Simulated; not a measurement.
# Quasiparticle gap of Sb2S3 (Stibnite)

Aim: the quasiparticle gap of Sb2S3 (Stibnite), starting from PBE.

Program: an electronic-structure code. Level of theory: PBE, then G0W0 on it, plane waves, PAW. Results are calculated unless marked as measured.

**Experimental background.**

- Gap 1.73 eV: optical gap; UV-visible absorption, Kubelka-Munk analysis; bulk crystal (natural single crystal) (“Phase transition mechanism and bandgap engineering of Sb2S3 at gigapascal pressures”, 2021, pmc:9814834).

- Gap 1.71 ± 0.03 eV: optical gap, Tauc plot assuming direct allowed transition; UV-vis reflectance, Kubelka-Munk and Tauc plot; powder (crystalline rods about 5.4 um long and 1 um wide, hot-injection synthesis at 150 C for 30 h, dispersed in isop) (“Revealing the formation mechanism and band gap tuning of Sb2S3 nanoparticles”, 2021, pmc:8450970).

- Gap 1.7 eV: optical absorption onset; optical absorption; bulk crystal (130 nm flake exfoliated from a vapor-transport-grown single crystal) (“Ultrafast self-trapping of photoexcited carriers sets the upper limit on antimony trisulfide photovoltaic devices”, 2019, pmc:6778121).

- Gap 1.65 eV: optical absorption onset; optical absorption; film (160 nm hydrothermal polycrystalline film on CdS/FTO) (“Ultrafast self-trapping of photoexcited carriers sets the upper limit on antimony trisulfide photovoltaic devices”, 2019, pmc:6778121).

**1. The structure**

The structure is orthorhombic, space group Pnma (No. 62). The conventional cell has a = 11.311 Å, b = 3.839 Å, c = 11.223 Å, α = 90.00°, β = 90.00°, γ = 90.00°. Nearest to Sb lie 6 S at 2.52 to 3.16 Å. Nearest to Sb lie 5 S at 2.46 to 2.85 Å. Nearest to S lie 3 Sb at 2.52 to 2.68 Å. Nearest to S lie 5 Sb at 2.46 to 3.11 Å. Nearest to S lie 3 Sb at 2.54 to 3.16 Å. Farther neighbours and most contacts between anions are not listed.

The cell and positions come from the Crystallography Open Database and are kept as given unless a step says otherwise. Spin-orbit coupling is left out unless a step names it. The default PAW set here is soft_2. Its files were made with PBE.

**2. Bands along the symmetry lines**

Levels along a band path and on the mesh show where this functional puts the band edges.

This step: DFT, PBE, plane waves, PAW.

The input, input.yaml:

```yaml
crystal:
  lattice:
    - [11.311, 0.0, 0.0]
    - [0.0, 3.8389, 0.0]
    - [0.0, 0.0, 11.223]
  atoms:
    - { symbol: Sb, position: [0.47061, 0.25, 0.32595] }
    - { symbol: Sb, position: [0.02939, 0.75, 0.82595] }
    - { symbol: Sb, position: [0.97061, 0.25, 0.17405] }
    - { symbol: Sb, position: [0.52939, 0.75, 0.67405] }
    - { symbol: Sb, position: [0.35059, 0.75, 0.03602] }
    - { symbol: Sb, position: [0.14941, 0.25, 0.53602] }
    - { symbol: Sb, position: [0.85059, 0.75, 0.46398] }
    - { symbol: Sb, position: [0.64941, 0.25, 0.96398] }
    - { symbol: S, position: [0.29214, 0.25, 0.19181] }
    - { symbol: S, position: [0.20786, 0.75, 0.69181] }
    - { symbol: S, position: [0.79214, 0.25, 0.30819] }
    - { symbol: S, position: [0.70786, 0.75, 0.80819] }
    - { symbol: S, position: [0.5498, 0.75, 0.123] }
    - { symbol: S, position: [0.9502, 0.25, 0.623] }
    - { symbol: S, position: [0.0498, 0.75, 0.377] }
    - { symbol: S, position: [0.4502, 0.25, 0.877] }
    - { symbol: S, position: [0.3751, 0.75, 0.4389] }
    - { symbol: S, position: [0.1249, 0.25, 0.9389] }
    - { symbol: S, position: [0.8751, 0.75, 0.0611] }
    - { symbol: S, position: [0.6249, 0.25, 0.5611] }
kpoints:
  mp_grid: { grid: [2, 6, 2] }
  band_path:
    path:
      - [[0.0, 0.0, 0.0], [0.5, 0.0, 0.0], [0.5, 0.5, 0.0], [0.0, 0.5, 0.0], [0.0, 0.0, 0.0], [0.0, 0.0, 0.5], [0.5, 0.0, 0.5], [0.5, 0.5, 0.5], [0.0, 0.5, 0.5], [0.0, 0.0, 0.5]]
      - [[0.5, 0.0, 0.0], [0.5, 0.0, 0.5]]
      - [[0.0, 0.5, 0.0], [0.0, 0.5, 0.5]]
      - [[0.5, 0.5, 0.0], [0.5, 0.5, 0.5]]
    npoints: 6
hamiltonian:
  xc: pbe
scf:
  occupations: { method: fermi_dirac, width: 0.02 }
  n_extra_bands: 10
output:
  eigenvalues: true
```

Run with:

```bash
> dft run input.yaml --threads 32 --pin off --max-ram 129024MiB --backend cuda --events-out ev --progress --plain --runs-dir out --devices 1 --max-vram 157GiB  # rebuilt from the run's record
```

Numbers of over 12 decimals in the logs are rounded to 6 here.

Log:

```text
scf.n_extra_bands = 10 over 96 filled bands (N_el = 192.0): the run solves 106 bands
GPUs: using 1 of 1 available (devices: 1).
Engine: dft, aarch64-unknown-linux-gnu
Pseudopotentials: kind: paw
Pseudopotential: Sb, paw, valence charge 15, recommended cutoff 420 eV (normal), Sb.paw
Pseudopotential: S, paw, valence charge 6, recommended cutoff 420 eV (normal), S.paw
Functional definition: PBE
  parameter kappa = 0.804
  parameter beta = 0.066725
  exchange = pbe_x(kappa = kappa, mu = beta*pi^2/3)
  correlation = pbe_c(beta = beta)
device memory: the entry about to start is reckoned to put 20.4 GiB on a device that reports 182.5 GiB free (of which the cap on the GPU budget leaves the run 157.0 GiB)
GPU FFT provider: cuFFT
GPU libraries: cuBLAS 13.8.1, cuFFT 12.4.0, cuSOLVER 12.3.2
GPU matrix products: emulated (plane waves: as basis.precision tells), large ones in fixed point in workspaces of 1.00 GiB
Crystal: 20 atoms, lattice volume = 487.323 Å³
Basis set: ecut = 420 eV, 9525 PW (Γ)
Bands: 106, of which v1, the nominal top of the filled ones, is band 96 counted from 1 (95 counted from 0)
Symmetry: 8 space group operations
Space group: Pnma (ITA 62), of the structure as read, at distance tolerance 7.9e-5 Å
k-points: 16 of 24
Non-local potential: Sb, projectors of the file, l = 0: 2, l = 1: 2, l = 2: 2, l = 3: 2
Non-local potential: S, projectors of the file, l = 0: 2, l = 1: 2, l = 2: 2
PAW form: soft (Blöchl's): semilocal exchange-correlation on the pseudo side does not see the compensation charge
PAW one-centre angular grid: Sb, 590 points (default); XC on 64 Gauss nodes
PAW one-centre angular grid: S, 110 points (default); XC on 64 Gauss nodes
Initial density: superposition of atomic densities (neutral atoms: chi_scale 0, normalization atom), corrected by the library's trained network
Initial wavefunctions: pseudopotential atomic-orbital guess
GPU buffer pool allocated for 172800 grid points (all kernels)
GPU transforms: local potential and band sums: pruned to the plane-wave sphere, on 75×25×75
Functional: x = pbe(κ = 0.804, μ = 0.219515), c = pbe(β = 0.066725)
SCF iter   1: F=—  HF=-62705.681031 eV  |F-HF|=—  |Δ(HF+E_count)|=         —  Δρ=1.50e-3  dr2=1.42e-2  ethr=1.77e-3  ⟨swp⟩=6.6  Hψ=7023  notcnv=0
preconditioner: auto → Resta (q_TF=auto, 2.336 Å⁻¹)  ε∞=6.0  [insulator: Δε(μ)=1.312 eV  Ē_g=7.933 eV  σ=0.020 eV  W_gap=1.00  n_scr=110 (ndim 8)  ℏωp=17.8 eV  f_vac=0.022  D(μ)=0.00/eV (n_scr^D=0)  ε∞_Penn≈6.0]
SCF iter   2: F=—  HF=-62705.678386 eV  |F-HF|=—  |Δ(HF+E_count)|=   2.64e-3  Δρ=7.85e-4  dr2=3.07e-3  ethr=7.38e-6  ⟨swp⟩=2.1  Hψ=3661  notcnv=0  defer=60
SCF iter   3: F=—  HF=-62705.680500 eV  |F-HF|=—  |Δ(HF+E_count)|=   2.11e-3  Δρ=2.57e-4  dr2=2.98e-4  ethr=1.60e-6  ⟨swp⟩=3.0  Hψ=3155  notcnv=0  defer=60
SCF iter   4: F=—  HF=-62705.680294 eV  |F-HF|=—  |Δ(HF+E_count)|=   2.06e-4  Δρ=9.14e-5  dr2=4.86e-5  ethr=1.55e-7  ⟨swp⟩=2.0  Hψ=2322  notcnv=0  defer=60
SCF iter   5: F=—  HF=-62705.681121 eV  |F-HF|=—  |Δ(HF+E_count)|=   8.27e-4  Δρ=2.29e-5  dr2=5.02e-6  ethr=2.53e-8  ⟨swp⟩=2.7  Hψ=2946  notcnv=0  defer=60
SCF iter   6: F=—  HF=-62705.681128 eV  |F-HF|=—  |Δ(HF+E_count)|=   6.83e-6  Δρ=1.09e-5  dr2=9.37e-7  ethr=2.61e-9  ⟨swp⟩=2.0  Hψ=2438  notcnv=0  defer=60
SCF iter   7: F=—  HF=-62705.681129 eV  |F-HF|=—  |Δ(HF+E_count)|=   9.02e-7  Δρ=3.87e-6  dr2=1.25e-7  ethr=4.88e-10  ⟨swp⟩=2.0  Hψ=2454  notcnv=0  defer=60
SCF iter   8: F=-62705.681129 eV  HF=-62705.681129 eV  |F-HF|=3.04e-9  |Δ(HF+E_count)|=   6.97e-8  Δρ=1.26e-6  dr2=1.41e-8  ethr=5.21e-11  ⟨swp⟩=7.2  Hψ=5147  notcnv=0
SCF 1 converged in 8 iterations: F = -62705.681129 eV  dr2 = 1.41e-8
  greatest PAW one-centre occupation: 0.996 electrons in one spin orbital (limit 2), on the Sb atom at site 6 (counted from 0), in its partial waves of l = 2
concurrent solve slots: 26 of 32 are kept, ahead of what memory takes: no pass of the eigensolver takes more rounds on 26
device memory: the entry about to start is reckoned to put 18.5 GiB on a device that reports 182.5 GiB free (of which the cap on the GPU budget leaves the run 157.0 GiB)
NSCF: frozen V_eff on 76 k-points
SCF converged after 8 iterations
Free energy (F): -62705.681129 eV
Harris-Foulkes:  -62705.681129 eV  (|F-HF|=3.04e-9)
Internal energy: -62705.681129 eV  (E = F + TS)
E sigma→0 (E₀):  -62705.681129 eV
Fermi energy:    7.878736 eV
--- Per-component energies (eV) ---
  E_band       = -1543.474407
  E_kinetic    = 2929.175758
  E_local      = -15922.840106  (includes V_loc(G=0)·N_el)
  E_nonlocal   = 3237.465344
  E_hartree    = 7013.040143
  E_xc         = -2272.412986
  E_vxc        = -1817.512869  (∫ρ·V_xc dr)
  E_paw        = -43796.173194  (= ΣΔE_a)
  E_vpaw       = -3995.843442  (= ΣTr[D̂ρ^β])
  E_aug_tail   = 0.000008  (compensation charges beyond the density's cutoff)
  E_ewald      = -13893.936097
  E_smearing   = -0.000000  (= −TS)
  E_closure    = -0.000000  (closes the sum)
  Σ components = -62705.681129   (vs F -62705.681129, Δ=0.00e0)
--- Band table (eV; the first three rows and the last of 16) ---
[... rows of the band table ...]
```

Wall time 2.3 s (1 × NVIDIA GB200 with 32 threads of Arm Neoverse V2, shared host); peak memory 1.2 GiB.

Numbers from this step:

```yaml
filled_bands: 96
gap: 1.305 eV
valence_top_at: Γ
conduction_bottom_at: k = (0.000, 0.000, 0.417)
least_direct_gap: 1.393 eV
```

Over mesh and path the gap is 1.305 eV, from k = Γ to k = (0.000, 0.000, 0.417). The least direct gap found is 1.393 eV, at k = (0.000, 0.000, 0.417).

Electronic bands along the path, in eV, zero at the top of the highest nominally filled band:

```
    point  band 93  band 94  band 95  band 96  band 97  band 98  band 99  band 100
        Γ    -0.22    -0.21    -0.20     0.00     1.41     1.55     1.57      1.79
  halfway    -0.23    -0.14    -0.09    -0.08     1.52     1.60     1.61      1.71
        X    -0.21    -0.21    -0.04    -0.04     1.53     1.53     1.78      1.78
  halfway    -0.59    -0.59    -0.39    -0.39     1.67     1.67     2.56      2.56
        S    -0.47    -0.47    -0.47    -0.47     2.23     2.23     2.23      2.23
  halfway    -0.60    -0.60    -0.33    -0.33     2.20     2.20     2.24      2.24
        Y    -0.67    -0.67    -0.24    -0.24     2.17     2.17     2.24      2.24
  halfway    -0.60    -0.45    -0.43    -0.30     1.57     2.09     2.33      2.54
        Γ    -0.22    -0.21    -0.20     0.00     1.41     1.55     1.57      1.79
  halfway    -0.25    -0.17    -0.12    -0.08     1.33     1.38     1.80      2.06
        Z    -0.21    -0.21    -0.09    -0.09     1.31     1.31     2.11      2.11
  halfway    -0.28    -0.28    -0.15    -0.15     1.32     1.32     2.11      2.11
        U    -0.35    -0.35    -0.25    -0.25     1.34     1.34     2.11      2.11
  halfway    -0.41    -0.41    -0.39    -0.39     2.11     2.11     2.20      2.20
        R    -0.80    -0.80    -0.80    -0.80     2.08     2.08     2.08      2.08
  halfway    -0.85    -0.85    -0.60    -0.60     1.93     1.93     2.17      2.17
        T    -0.74    -0.74    -0.51    -0.51     1.85     1.85     2.17      2.17
  halfway    -0.42    -0.42    -0.34    -0.34     1.99     1.99     2.05      2.05
        Z    -0.21    -0.21    -0.09    -0.09     1.31     1.31     2.11      2.11
jump to X    -0.21    -0.21    -0.04    -0.04     1.53     1.53     1.78      1.78
  halfway    -0.34    -0.34    -0.05    -0.05     1.39     1.39     2.00      2.00
        U    -0.35    -0.35    -0.25    -0.25     1.34     1.34     2.11      2.11
jump to Y    -0.67    -0.67    -0.24    -0.24     2.17     2.17     2.24      2.24
  halfway    -0.72    -0.72    -0.43    -0.43     1.95     1.95     2.18      2.18
        T    -0.74    -0.74    -0.51    -0.51     1.85     1.85     2.17      2.17
jump to S    -0.47    -0.47    -0.47    -0.47     2.23     2.23     2.23      2.23
```

The electronic bands as a text plot (rows in eV):

```
    2.5 |      ++        +++
    2.3 |        ++ ++ ++ +++                    +
    2.2 |     +    ++++++++++++  +++++  +++++++++ ++ ++++  ++++++
    2.0 |               +    ++ ++     +  +++ +     ++    + +
    1.8 |+ ++++   +         +  ++     +        +++++     +   +
    1.7 | ++ + +++       +   ++       +               ++
    1.5 |++++             ++ +++                         +
    1.3 |                      +++++++                  + ++
    1.2 |
    1.0 |
    0.9 |
    0.7 |
    0.5 |
    0.4 |
    0.2 |
    0.1 |*                     *                         *
   -0.1 |*****              *** ****                  *** *
   -0.3 |******  **  *******************            ****** *
   -0.4 | **  ***  **   *****  ***   *****      * ******  *****
   -0.6 |   *******  ********     ****    *   ** ****   ****   *
   -0.8 |      **         **              **** ***          **  *
   -0.9 |               **                    *   **        *
   -1.1 |        *   ***                   **    *
   -1.2 |         ***                        ****            ****
         Γ X        S Y        Γ  Z U        R  T      Z|XU|YT|SR
```

[end of part 1 of 3]

[Paths, hosts, dates, memory and timing lines, banners, echoed tables and standing remarks are left out of the program output.]

[Logs are printed without paths, hosts, clocks, repeated set-up lines and the standing remarks that a program may print on its own settings, such as how far it seeks lower states.]

[Runs of the session that timed out or met a known fault of the program may be left out.]

[Cells called generated may have been cut or substituted from an entry of the Crystallography Open Database or the Materials Project.]

[Hosts, paths, dates, database ids (printed as entryN), source tags and the programs' standing remarks are cut or masked in the printed files.]

[Where an RPA ε∞ is given, it is that of the G0W0 mesh and is not shown converged in it. Names of k-points follow the symmetry that the program found, which can be lower than the space group named. Band edges on a path are those of the sampled points; other points can move an edge, and change direct to indirect where valleys lie close.]

[Hybrid gaps are those of their k-mesh and are not shown converged in it.]
